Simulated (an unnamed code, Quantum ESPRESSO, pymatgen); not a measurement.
# Which functional reproduces the cell of Si3N4?, part 2 of 2

The experiment: a structure determination of Si3N4 (doi:10.1016/0272-8842(95)95885-L, 1995; from the Crystallography Open Database) gives coordinates of symmetry P6_3/m and, in the standard setting, a = 7.6093 Å, c = 2.9079 Å; the temperature isn't stated. Of 1 other database entry left by a screen for date, conditions and known doubts (one for each paper, copies merged, outliers from papers on other subjects dropped), 1 agrees within 0.3 % on the edges; its volume differs by +0.3 %. The database also has entries of this formula in P31c, P6_3 and Fd-3m, which weren't examined. The runs start from another database entry of the same phase, not among these (a = 7.6044 Å, c = 2.9063 Å). The calculations give a static lattice, without the thermal and zero-point expansion that the measured cell holds, so a cell somewhat smaller than measured can be the better one. How near does each level of theory come, and at what cost?

Plane-wave DFT relaxations.

So far, conv a (Å): step 2 (PBE, the base run) 7.66; step 3 (LDA) 7.57.

## (4) PBE (QE, SSSP)

Level of this step: DFT, PBE, plane waves, SSSP 1.3 efficiency potentials, scalar-relativistic, no spin, cell and ions relaxed at zero pressure, no thermal or zero-point expansion (Quantum ESPRESSO).

Another program, Quantum ESPRESSO, with other potentials tests how much of the PBE result belongs to the implementation.

pw.in reads:

```
&control
  calculation = 'vc-relax'
  pseudo_dir = './'
  outdir = './tmp'
  disk_io = 'none'
  tstress = .true.
  tprnfor = .true.
  forc_conv_thr = 3.89e-04
  etot_conv_thr = 1.0e-4
  nstep = 60
/
&system
  ibrav = 0
  nat = 14
  ntyp = 2
  ecutwfc = 50
  ecutrho = 400
  occupations = 'smearing'
  smearing = 'fd'
  degauss = 0.00367
/
&electrons
  conv_thr = 7.0e-08
  mixing_beta = 0.4
  electron_maxstep = 120
/
&ions
/
&cell
  press_conv_thr = 0.15
/
ATOMIC_SPECIES
  Si 28.085 Si.pbe-n-rrkjus_psl.1.0.0.UPF
  N 14.007 N.pbe-n-radius_5.UPF
CELL_PARAMETERS angstrom
  7.60440000 0.00000000 0.00000000
  -3.80220000 6.58560358 0.00000000
  0.00000000 0.00000000 2.90630000
ATOMIC_POSITIONS crystal
  Si 0.76847700 0.17455700 0.25000000
  Si 0.59392000 0.76847700 0.75000000
  Si 0.82544300 0.59392000 0.25000000
  Si 0.23152300 0.82544300 0.75000000
  Si 0.40608000 0.23152300 0.25000000
  Si 0.17455700 0.40608000 0.75000000
  N 0.03050000 0.33024000 0.25000000
  N 0.70026000 0.03050000 0.75000000
  N 0.66976000 0.70026000 0.25000000
  N 0.96950000 0.66976000 0.75000000
  N 0.29974000 0.96950000 0.25000000
  N 0.33024000 0.29974000 0.75000000
  N 0.66666667 0.33333333 0.25000000
  N 0.33333333 0.66666667 0.75000000
K_POINTS automatic
  4 4 9 0 0 0
```

Command:

```bash
$ OMP_NUM_THREADS=1 mpirun -n 4 pw.x -nk 4 -in pw.in > pw.x.log
```

Numbers of over 12 decimals in the logs are rounded to 6 here.

Output:

```text
Program PWSCF v.7.5 starts

     This program is part of the open-source Quantum ESPRESSO suite
     for quantum simulation of materials; please cite
         "P. Giannozzi et al., J. Phys.:Condens. Matter 21 395502 (2009);
         "P. Giannozzi et al., J. Phys.:Condens. Matter 29 465901 (2017);
         "P. Giannozzi et al., J. Chem. Phys. 152 154105 (2020);
          URL
     in publications or presentations arising from this work. More details at

[...]
-0.00000000  -0.00000061  -0.00000000           -0.00       -0.09       -0.00
   0.00000000   0.00000000  -0.00000204            0.00        0.00       -0.30

     Message from routine punch:
     Nothing written, as per user request (disk_io='none')

     [... timings left out ...]
=------------------------------------------------------------------------------=
   JOB DONE.
=------------------------------------------------------------------------------=
[key lines of the parts left out:]
!    total energy              =    -231.15513038 Ry
the Fermi energy is     9.3366 ev
convergence has been achieved in  18 iterations
```

Conventional cell: a = 7.6631 Å (+0.71 %), c = 2.9265 Å (+0.64 %); volume 10.631 Å³ an atom.

PBE (QE, SSSP): volume error +2.1 %, against +2.1 % for PBE; the edges move by 0.01 % at most.

## (5) PBEsol-D3(BJ)

PBEsol-D3(BJ) changes the functional and adds a dispersion term at once.

input.yaml reads:

```yaml
crystal:
  lattice:
    - [7.6044, 0.0, 0.0]
    - [-3.8022, 6.5856035805, 0.0]
    - [0.0, 0.0, 2.9063]
  atoms:
    - { symbol: Si, position: [0.768477, 0.174557, 0.25] }
    - { symbol: Si, position: [0.59392, 0.768477, 0.75] }
    - { symbol: Si, position: [0.825443, 0.59392, 0.25] }
    - { symbol: Si, position: [0.231523, 0.825443, 0.75] }
    - { symbol: Si, position: [0.40608, 0.231523, 0.25] }
    - { symbol: Si, position: [0.174557, 0.40608, 0.75] }
    - { symbol: "N", position: [0.0305, 0.33024, 0.25] }
    - { symbol: "N", position: [0.70026, 0.0305, 0.75] }
    - { symbol: "N", position: [0.66976, 0.70026, 0.25] }
    - { symbol: "N", position: [0.9695, 0.66976, 0.75] }
    - { symbol: "N", position: [0.29974, 0.9695, 0.25] }
    - { symbol: "N", position: [0.33024, 0.29974, 0.75] }
    - { symbol: "N", position: [0.6666666667, 0.3333333333, 0.25] }
    - { symbol: "N", position: [0.3333333333, 0.6666666667, 0.75] }
kpoints:
  mp_grid: { grid: [4, 4, 9] }
scf:
  occupations: { method: fermi_dirac, width: 0.05 }
hamiltonian:
  xc: pbesol
  pseudopotentials: { kind: paw }
  dispersion: d3bj
relax:
  f_tol: 0.01
  max_steps: 60
  cell: { stress_tol: 0.02 }
output:
  forces: true
  stress: true
```

Command:

```bash
$ dft run input.yaml --threads 4 --pin off --max-ram 8192MiB --backend cpu --events-out ev --progress --plain --runs-dir out
```

Output:

```text
[...]
Crystal: 14 atoms, lattice volume = 145.546 Å³
Basis set: ecut = 420 eV, 2823 PW (Γ), exchange–correlation on 108×108×40 points (8 copies of the dense FFT grid, shifted against one another)
Bands: 46, of which v1, the nominal top of the filled ones, is band 32 counted from 1 (31 counted from 0)
Symmetry: 12 space group operations
[...]
k-points: 20 of 144
[...]
- { symbol: N, position: [0.028938, 0.329786, 0.250000] }
    - { symbol: N, position: [0.699151, 0.028938, 0.750000] }
    - { symbol: N, position: [0.670214, 0.699151, 0.250000] }
    - { symbol: N, position: [0.971062, 0.670214, 0.750000] }
    - { symbol: N, position: [0.300849, 0.971062, 0.250000] }
    - { symbol: N, position: [0.329786, 0.300849, 0.750000] }
    - { symbol: N, position: [0.666667, 0.333333, 0.250000] }
    - { symbol: N, position: [0.333333, 0.666667, 0.750000] }
[key lines of the parts left out:]
SCF converged after 6 iterations
Free energy (F): -6776.610841 eV
Fermi energy:    10.406656 eV
P = ⅓ Tr σ = -0.0010 GPa (-0.010 kbar)
```

The job ended after 15 s (4 threads; peak memory 0.55 GiB).

Conventional cell: a = 7.5910 Å (-0.24 %), c = 2.8992 Å (-0.30 %); volume 10.334 Å³ an atom.

PBEsol-D3(BJ): volume error -0.8 %, against +2.1 % for PBE; the edges move by 0.95 % at most.

## (6) Side by side

```
           run  Δa (%)  Δc (%)     c/a  ΔV (%)  largest atom shift from the start (Å)  wall time
           PBE   +0.71   +0.64  0.3819    +2.1                                  0.004       15 s
           LDA   -0.47   -0.57  0.3818    -1.5                                  0.007       14 s
PBE (QE, SSSP)   +0.71   +0.64  0.3819    +2.1                                  0.003          –
 PBEsol-D3(BJ)   -0.24   -0.30  0.3819    -0.8                                  0.011       15 s
```

The measured c/a is 0.3822. Shifts are changes of fractional coordinates times the final cell. The unnamed code times are on 4 threads of Arm Neoverse V1, shared host.

## (7) Outcome

| Property | Result |
| --- | --- |
| measured volume | 10.415 Å³ an atom |
| range over the levels shown, base settings | -1.5 to +2.1 % |
| a, PBEsol-D3(BJ) | 7.5910 Å (measured 7.6093 Å) |
| c, PBEsol-D3(BJ) | 2.8992 Å (measured 2.9079 Å) |

**Reading.** Among the levels shown here at base settings, second runs of a level in another program or with other potentials apart, nearest the measured volume is PBEsol-D3(BJ) (-0.8 %) and furthest PBE (+2.1 %). Thermal and zero-point motion add to the measured volume, from a few tenths of a percent in stiff or open networks to a few percent in soft salts, soft metals and crystals of the lightest elements, and a static lattice lacks it, so the fair target lies somewhat below the measured value, by an amount that wasn't calculated. The other entries differ from the reference by up to 0.3 % in volume. The order among levels that lie close together is therefore not settled, and convergence was looked at for the base level at most. LDA and PBE bracket the measured volume, as they mostly do. PBE (QE, SSSP) lands 0.0 points from the PBE run in the unnamed code; its own cutoff and mesh weren't tested. No denser mesh or higher cutoff was run at the base level, so convergence in that isn't shown. Among the unnamed-code levels shown, wall times run from 14 s (LDA) to 15 s (PBE); they depend on the number of relaxation steps and on a shared host as well as on the functional. The series held 1 more run that this account leaves out. Their results may lie outside the ranges given here.

[Logs are printed without paths, hosts, clocks, repeated set-up lines and the standing remarks that a program may print on its own settings, such as how far it seeks lower states.]

[Hosts, paths, dates, database ids (printed as entryN), source tags and the programs' standing remarks are cut or masked in the printed files.]

[Quantum ESPRESSO's closing line is left out.]
